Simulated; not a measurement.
# Where O_i (8-fold void) puts its levels in the gap of MgO (Fm-3m)

Charge states of O_i (8-fold void) in MgO (Fm-3m), set against the band edges. Model: a cell of 54 host atoms with 1 O put in.

Program: an electronic-structure code. Level of theory: place-levels on r2SCAN runs: charge-transition levels and formation energies with image-charge correction and potential alignment at the atomic sites; PAW set soft_1. Results are calculated unless marked as measured.

**Measured values to reproduce.**

For MgO, rocksalt (bulk crystal), “Electronic structure of alkaline earth and post-transition metal oxides” (2009, arxiv:0908.1581) quotes earlier work: band gap (literature experimental gap) 7.83 eV [Literature value based on experiment; other listed experimental values range from 7.7 to …].

Report form: the programs' logs are mostly left out.

**1. The structure**

The cell holds 55 atoms: 27 Mg and 28 O. Its edges and angles: a = 8.925 Å, b = 8.925 Å, c = 8.925 Å, α = 60.0°, β = 60.0°, γ = 60.0°. It derives from MgO (space group Fm-3m). Nearest the centre at fractional (0.250, 0.250, 0.917): O55 at 0.00 Å, Mg25 at 1.82 Å, O2 at 1.82 Å, Mg19 at 1.82 Å, O24 at 1.82 Å, O12 at 1.82 Å, Mg7 at 1.82 Å, Mg29 at 1.82 Å.

The host's dielectric constants go in as inputs: 3.24 for the electrons alone, 10.37 with the ions, from a response run on this crystal (DFPT, PBEsol) at that run's own cell.

The cell's shortest repeat is 8.9 Å.

**2. The runs of each charge state**

A transition level is the Fermi level at which two charge states cost the same, so each charge needs its own total energy, at its own relaxed structure.

Each atom starts 0.05 Å or so off its site in a random direction: a symmetric start keeps its symmetry, and would miss off-centre moves and Jahn–Teller distortions. Forces are taken at one point at (¼, ¼, ¼). The cell holds 2 electrons more than the neutral one, with a uniform background that keeps it neutral on the whole.

The sampling was tested on the host first: at the k-points planned (1x1x1 shifted 0.25 0.25 0.25) its energy lies 0.020 eV an atom from the dense-mesh value, under the bound of 0.02 eV set for this test; that bounds the host's error, not the defect's.

One state's input; the others differ in charge, spin, start and seed, and in occupations where the table says so.

File qm2.relax/input.yaml:

```yaml
crystal:
  lattice:
    - [0.0, 6.31124291, 6.31124291]
    - [6.31124291, 0.0, 6.31124291]
    - [6.31124291, 6.31124291, 0.0]
  atoms:
    - { symbol: Mg, position: [0.0, 0.0, 0.0] }
    - { symbol: O, position: [0.16666667, 0.16666667, 0.16666667] }
    - { symbol: Mg, position: [0.0, 0.0, 0.33333333] }
[... 2 atom lines left out ...]
    - { symbol: O, position: [0.16666667, 0.16666667, 0.83333333] }
    - { symbol: Mg, position: [0.0, 0.33333333, 0.0] }
    - { symbol: O, position: [0.16666667, 0.5, 0.16666667] }
    - { symbol: Mg, position: [0.0, 0.33333333, 0.33333333] }
[... 2 atom lines left out ...]
    - { symbol: O, position: [0.16666667, 0.5, 0.83333333] }
    - { symbol: Mg, position: [0.0, 0.66666667, 0.0] }
    - { symbol: O, position: [0.16666667, 0.83333333, 0.16666667] }
[... 4 atom lines left out ...]
    - { symbol: Mg, position: [0.33333333, 0.0, 0.0] }
    - { symbol: O, position: [0.5, 0.16666667, 0.16666667] }
    - { symbol: Mg, position: [0.33333333, 0.0, 0.33333333] }
[... 2 atom lines left out ...]
    - { symbol: O, position: [0.5, 0.16666667, 0.83333333] }
    - { symbol: Mg, position: [0.33333333, 0.33333333, 0.0] }
[... 3 atom lines left out ...]
    - { symbol: Mg, position: [0.33333333, 0.33333333, 0.66666667] }
    - { symbol: O, position: [0.5, 0.5, 0.83333333] }
[... 1 atom line left out ...]
    - { symbol: O, position: [0.5, 0.83333333, 0.16666667] }
[... 4 atom lines left out ...]
    - { symbol: Mg, position: [0.66666667, 0.0, 0.0] }
[... 6 atom lines left out ...]
    - { symbol: O, position: [0.83333333, 0.5, 0.16666667] }
[... 10 atom lines left out ...]
    - { symbol: O, position: [0.25, 0.25, 0.916667] }
  host:
    repeats: [3, 3, 3]
    atoms:
      - { symbol: Mg, position: [0.0, 0.0, 0.0] }
      - { symbol: O, position: [0.5, 0.5, 0.5] }
total_charge: -2
basis:
  ecutwfc: 500
  xc_grid: 2
hamiltonian:
  xc: r2scan
  pseudopotentials: { kind: paw, paw: { folder: soft_1 } }
kpoints:
  mp_grid: { grid: [1, 1, 1], shift: [0.25, 0.25, 0.25] }
scf:
  occupations: { method: fixed }
  max_iter: 80
output:
  forces: true
  charged_corrections:
    epsilon: 3.24
    static_epsilon: 10.37
    defect_position: [0.25, 0.25, 0.916667]
relax:
  f_tol: 0.02
  max_steps: 80
  random_displacement: { amplitude: 0.05, seed: 1718 }
checkpoint:
  write: "../qm2.relax.run"
  compress: false
  write_wavefunctions: true
  write_every: 100000
```

Launch:

```bash
$ dft run input.yaml --threads 4 --pin off --max-ram 15073MiB --backend cpu --events-out ev --progress --plain --runs-dir out
```

The relaxed structure is kept and the sampling changed to a 2×2×2 shifted mesh.

The run of this state that the levels use, under r2SCAN:

File qm2.point/input.yaml:

```yaml
crystal:
  checkpoint: "../qm2.relax.run"
  host: checkpoint
total_charge: -2
basis:
  ecutwfc: 500
  xc_grid: 2
hamiltonian:
  xc: r2scan
  pseudopotentials: { kind: paw, paw: { folder: soft_1 } }
kpoints:
  mp_grid: { grid: [2, 2, 2], shift: [0.5, 0.5, 0.5] }
scf:
  occupations: { method: fermi_dirac, width: 0.01 }
  max_iter: 80
output:
  forces: true
  eigenvalues: true
  charged_corrections:
    epsilon: 3.24
    static_epsilon: 10.37
    defect_position: [0.25, 0.25, 0.916667]
  eigenstates: { localisation: true }
  populations: true
  band_densities: [{ bands: [v1, v1] }, { bands: [c1, c1] }]
  write_density: true
  write_potential: true
  volumetric_format: npy
  elf: true
checkpoint:
  read: "../qm2.relax.run"
  write: "../qm2.point.run"
  compress: false
  write_wavefunctions: false
  write_every: 100000
```

Relaxations under r2SCAN at one point at (¼, ¼, ¼); times on 4 threads of Arm Neoverse V1, shared host:

| charge | moment (μB) | occupations | outcome | steps | largest displacement against the far atoms (Å) | time |
| --- | --- | --- | --- | --- | --- | --- |
| −2 | 0 | fixed | converged | 7 | 0.43 | 90 s |
| −2 | 2 | fixed | converged | 11 | 0.92 | 5.1 min |
| −1 | 1 | fixed | converged | 10 | 0.91 | 4.5 min |
| 0 | 0 | fixed | not converged | - | - | 76 s |
| 0 | 0 | fermi-dirac | converged | 10 | 1.10 | 2.2 min |
| 0 | 2 | fixed | converged | 10 | 0.41 | 4.6 min |
| +1 | 1 | fixed | converged | 14 | 1.15 | 7.6 min |

Single points under r2SCAN at a 2×2×2 shifted mesh; times on 4 threads of Arm Neoverse V1, shared host:

| charge | moment (μB) | occupations | outcome | time |
| --- | --- | --- | --- | --- |
| −2 | 0 | fermi-dirac | converged | 66 s |
| −2 | 2 | fermi-dirac | converged | 2.6 min |
| −1 | 1 | fermi-dirac | converged | 2.2 min |
| 0 | 0 | fermi-dirac | converged | 64 s |
| 0 | 2 | fermi-dirac | converged | 2.9 min |
| +1 | 1 | fermi-dirac | converged | 2.7 min |

Distances (Å) from O55 to the nearest atoms after relaxation with r2SCAN:

| charge | moment (μB) | 1. | 2. | 3. | 4. | 5. | 6. |
| --- | --- | --- | --- | --- | --- | --- | --- |
| −2 | 0 | Mg 1.82 | Mg 1.82 | Mg 1.82 | Mg 1.82 | O 2.25 | O 2.25 |
| −2 | 2 | Mg 1.83 | Mg 1.84 | Mg 1.85 | O 1.86 | O 2.41 | O 2.42 |
| −1 | 1 | Mg 1.84 | Mg 1.84 | Mg 1.84 | O 1.86 | O 2.42 | O 2.42 |
| 0 | 0 | O 1.41 | Mg 1.91 | Mg 1.92 | Mg 1.92 | O 2.50 | O 2.50 |
| 0 | 2 | Mg 1.81 | Mg 2.00 | Mg 2.00 | Mg 2.01 | O 2.03 | O 2.05 |
| +1 | 1 | O 1.36 | Mg 1.92 | Mg 1.96 | Mg 2.02 | O 2.44 | O 2.50 |

**3. Placing the levels, r2SCAN**

A charged cell interacts with its images and the background, and its potential has another zero than the host's. place-levels removes the first by a point-charge model, screened by the static dielectric constant since the ions have relaxed around the charge, and the second by comparing potentials at atoms far from the defect.

The host is a run of the defect-free crystal in the same cutoffs, grids and k-points, so that basis and sampling errors cancel in part in the differences. The host is run in a cell of 2 atoms on a matching mesh. Its band edges are searched through the zone by a band path, so the gap is smaller than, or equal to, that on the mesh. Chemical potentials are energies per atom of O (O2 molecule), run with the same functional and cutoff.

File levels.point.yaml:

```yaml
host:
  run: host.point.run
states: [qm2.point.run, qm2_M2.point.run, qm1_M1.point.run, q0.point.run, q0_M2.point.run, qp1_M1.point.run]
geometry_from:
  qm2.point.run: qm2.relax.run
  qm2_M2.point.run: qm2_M2.relax.run
  qm1_M1.point.run: qm1_M1.relax.run
  q0.point.run: q0.relax_smeared.run
  q0_M2.point.run: q0_M2.relax.run
  qp1_M1.point.run: qp1_M1.relax.run
chemical_potentials:
  O:
    energy: -565.989614
    dataset: <sha256 of the dataset>
epsilon: 3.24
static_epsilon: 10.37
vertical:
  - { from: qm2.point.run, to: qm2.point_neutral.run }
  - { from: qm2_M2.point.run, to: qm2_M2.point_neutral.run }
  - { from: qm1_M1.point.run, to: qm1_M1.point_neutral.run }
  - { from: qp1_M1.point.run, to: qp1_M1.point_neutral.run }
```

Launch:

```bash
$ dft place-levels levels.point.yaml -- --threads 4 --pin off --max-ram 15073MiB
```

It took 0.7 s on 4 threads of Arm Neoverse V1, shared host.

Levels between the charges placed, in eV above the valence top:

|  | gap (eV) | (+1/0) | (0/−1) | (−1/−2) |
| --- | --- | --- | --- | --- |
| r2SCAN | 5.68 | 0.17 | 4.61 | 4.62 |

Corrections by state:

| charge | moment (μB) | image terms and alignment (eV) | band filling (eV) | ε used | over the lowest of its charge, as the program ranks them, band filling apart (eV) |
| --- | --- | --- | --- | --- | --- |
| +1 | 1.0 | 0.390 | - | 10.37 | 0.000 |
| 0 | 0.0 | 0.000 | - | - | 0.000 |
| −1 | 1.0 | 0.126 | - | 10.37 | 0.000 |
| −2 | 0.0 | 0.930 | - | 10.37 | 0.000 |
| 0 | 2.0 | 0.000 | - | - | 2.704 |
| −2 | 2.0 | 0.553 | - | 10.37 | 2.741 |

The charged structures listed were also run neutral, and place-levels reads from each pair, by the potential or the spins, how wide the charge is by which they differ; that can be the carrier of either run.

| charge | rms radius (Å) | spread where it is widest against the cell (Å) | wide from (Å) | reading |
| --- | --- | --- | --- | --- |
| +1 | 2.2 | 2.02 | 1.26 | wide |
| −1 | 0.5 | 0.28 | 1.26 | narrow |
| −2 | 1.8 | 1.04 | 1.26 | narrow |

The neutral runs of these pairs need not share the spin of the lowest neutral state, and very wide values only mean spread over the cell.

From the program's caveats on the states, each cut to its opening words:

- charge +1 (1 μB): it parts from the run at its places by a charge that spreads by about 2 Å along one vector (1.3 Å or more is wide), by its potential at epsilon 3.24, taken for [...]
- charge +1 (1 μB): the host's ions (past the first shell or, of a walk that freed a part, those that it held) aren't shown at rest: they stand up to 0.199 Å off their sites, 1.18 [...]
- charge +1 (1 μB): its displacements don't fall off away from the defect: farther atoms stand 0.021 Å off the host's places
- charge +1 (1 μB), −1 (1 μB), 0 (2 μB), −2 (2 μB): flagged: stability check not made
- charge 0: its alignment with the host at atomic sites is doubtful: the mean over the far sites moves by +0.1410 eV from their farther parts to their nearer, more than [...]
- charge 0: its displacements don't fall off away from the defect: farther atoms stand 0.018 Å off the host's places
- charge −1 (1 μB): its alignment with the host at atomic sites is doubtful: a part of the defect, O at [0.1245, 0.1264, 0.7935], stands 2.71 Å off the defect's place or the [...]
- charge −1 (1 μB): its alignment with the host at atomic sites is doubtful: the mean over the far sites moves by +0.2556 eV from their farther parts to their nearer, more than [...]
- charge −1 (1 μB), −2 (2 μB): its displacements don't fall off away from the defect: farther atoms stand 0.038 Å off the host's places
- charge −2: it parts from the run that its charge is read beside by 2 carriers, of which the mean alone is read, by its potential at epsilon 3.24, taken for that of held [...]
- charge −2: its alignment with the host at atomic sites is doubtful: the mean over the far sites moves by +0.3100 eV from their farther parts to their nearer, more than [...]
- charge 0 (2 μB): its alignment with the host at atomic sites is doubtful: the mean over the far sites moves by +0.1252 eV from their farther parts to their nearer, more than [...]
- charge 0 (2 μB): its displacements don't fall off away from the defect: farther atoms stand 0.013 Å off the host's places
- charge −2 (2 μB): it parts from the run at its places by a charge that spreads by about 2.1 Å along one vector (1.3 Å or more is wide), by its potential at epsilon 3.24, taken [...]

The host's formation energy from the elements is -2.963 eV per atom; it sets how far the chemical potentials can move.

Limit set by the element alone; other compounds of these elements are not counted. Chemical potentials from the elements' reference states: Mg 0.00 eV, O -5.93 eV. Formation energy by charge state (Mg-rich; gap 5.68 eV):

| charge | at valence top (eV) | at conduction bottom (eV) | correction included (eV) |
| --- | --- | --- | --- |
| +1 | 8.56 | 14.24 | 0.39 |
| 0 | 8.73 | 8.73 | 0.00 |
| −1 | 13.34 | 7.66 | 0.13 |
| −2 | 17.97 | 6.61 | 0.93 |

| Fermi level (eV) | lowest formation energy (eV) |
| --- | --- |
| 0.00 | 8.56 |
| 0.52 | 8.73 |
| 1.03 | 8.73 |
| 1.55 | 8.73 |
| 2.06 | 8.73 |
| 2.58 | 8.73 |
| 3.10 | 8.73 |
| 3.61 | 8.73 |
| 4.13 | 8.73 |
| 4.65 | 8.67 |
| 5.16 | 7.64 |
| 5.68 | 6.61 |

Limit set by the element alone; other compounds of these elements are not counted. Chemical potentials from the elements' reference states: O 0.00 eV, Mg -5.93 eV. Formation energy by charge state (O-rich; gap 5.68 eV):

| charge | at valence top (eV) | at conduction bottom (eV) | correction included (eV) |
| --- | --- | --- | --- |
| +1 | 2.64 | 8.31 | 0.39 |
| 0 | 2.81 | 2.81 | 0.00 |
| −1 | 7.42 | 1.74 | 0.13 |
| −2 | 12.04 | 0.69 | 0.93 |

| Fermi level (eV) | lowest formation energy (eV) |
| --- | --- |
| 0.00 | 2.64 |
| 0.52 | 2.81 |
| 1.03 | 2.81 |
| 1.55 | 2.81 |
| 2.06 | 2.81 |
| 2.58 | 2.81 |
| 3.10 | 2.81 |
| 3.61 | 2.81 |
| 4.13 | 2.81 |
| 4.65 | 2.75 |
| 5.16 | 1.72 |
| 5.68 | 0.69 |

**4. Another choice**

The levels are placed again with one choice changed, to see how much they rest on it.

levels.try1.yaml is levels.point.yaml with these lines changed:

```diff
-static_epsilon: 10.37
+static_epsilon: 3.24
```

Launch:

```bash
$ dft place-levels levels.try1.yaml -- --threads 4 --pin off --max-ram 15073MiB
```

The job ended after 0.68 s (4 threads of Arm Neoverse V1, shared host).

The change: the electronic dielectric constant for relaxed ions.

Levels in eV above the valence top; the changed ones are not the defect's:

|  | gap (eV) | (+1/0) | (0/−1) | (−1/−2) |
| --- | --- | --- | --- | --- |
| changed | 5.68 | 0.00 | 4.98 | 5.74 |
| as set up | 5.68 | 0.17 | 4.61 | 4.62 |

The largest shift is 1.12 eV, band-filling terms included.

**5. What came out**

| Item | Value |
| --- | --- |
| gap of the host | 5.68 eV (r2SCAN) |
| level (plus 1/0) | 0.17 eV above the valence top |
| level (0/minus 1) | 4.61 eV above the valence top |
| level (minus 1/minus 2) | 4.62 eV above the valence top |
| lowest of the charges placed, just above the valence top (0.02 eV) | +1 |
| lowest of the charges placed, just below the conduction bottom (0.02 eV) | −2 |
| lowest formation energy at mid-gap of the charges run, Mg-rich | 8.73 eV |
| lowest formation energy at mid-gap of the charges run, O-rich | 2.81 eV |

What this shows: Of the charges placed (−2, −1, 0 and +1), the lowest changes at 0.17 eV (+1/0), 4.61 eV (0/−1) and 4.62 eV (−1/−2) above the valence top, in a gap of 5.68 eV. (+1/0) lies nearer to a band edge than the share of the finite-size correction in it (0.39 eV), and that correction holds for a localised charge alone. Charges above +1 and below −2 were not placed, so these runs say nothing of levels that involve them. States placed: +1 at 1 μB; 0 at 0 μB and 2 μB; −1 at 1 μB; −2 at 0 μB and 2 μB. Other spin states or structures, where not listed, weren't placed. At charge −2, −1, 0 and +1 the atom put in ends up to 1.1 Å from its starting place, so the name tells the start alone and the levels can join different sites. The program doubts the alignment of potentials for at least one state, a sign that the cell is small. Keep in mind: the images are only 8.9 Å apart; r2SCAN makes the gap too small and tends to spread out bound carriers; where a gas molecule sets a chemical potential or the host's formation energy, its binding is uncorrected; force components of up to 0.13 eV/Å remain in a run at the final settings.

Comparison with the measured values:

| quantity | measured | r2SCAN |
| --- | --- | --- |
| band gap (least gap of the host) (eV) | 7.83 | 5.68 (-2.15 eV) |

Measured values from arxiv:0908.1581 (2009).

How well it matches: The band gap is off by -2.15 eV: a clear miss. Local and semilocal functionals usually give gaps below the measured ones. Zero-point and thermal motion shift the measured gap.

[Logs are printed without paths, hosts, clocks, repeated set-up lines and the standing remarks that a program may print on its own settings, such as how far it seeks lower states.]

[Hosts, paths, dates, database ids (printed as entryN), source tags and the programs' standing remarks are cut or masked in the printed files.]

[Where a table of states has a column of steps, it counts the stored structures, which are thinned; the runs took as many ionic steps or more.]

[A defect's name tells the site on which it was built; relaxed atoms can leave that site.]

[For some hosts the program warned that the k-mesh of the response run may be too coarse for force constants and the static dielectric constant; such warnings are not shown here.]
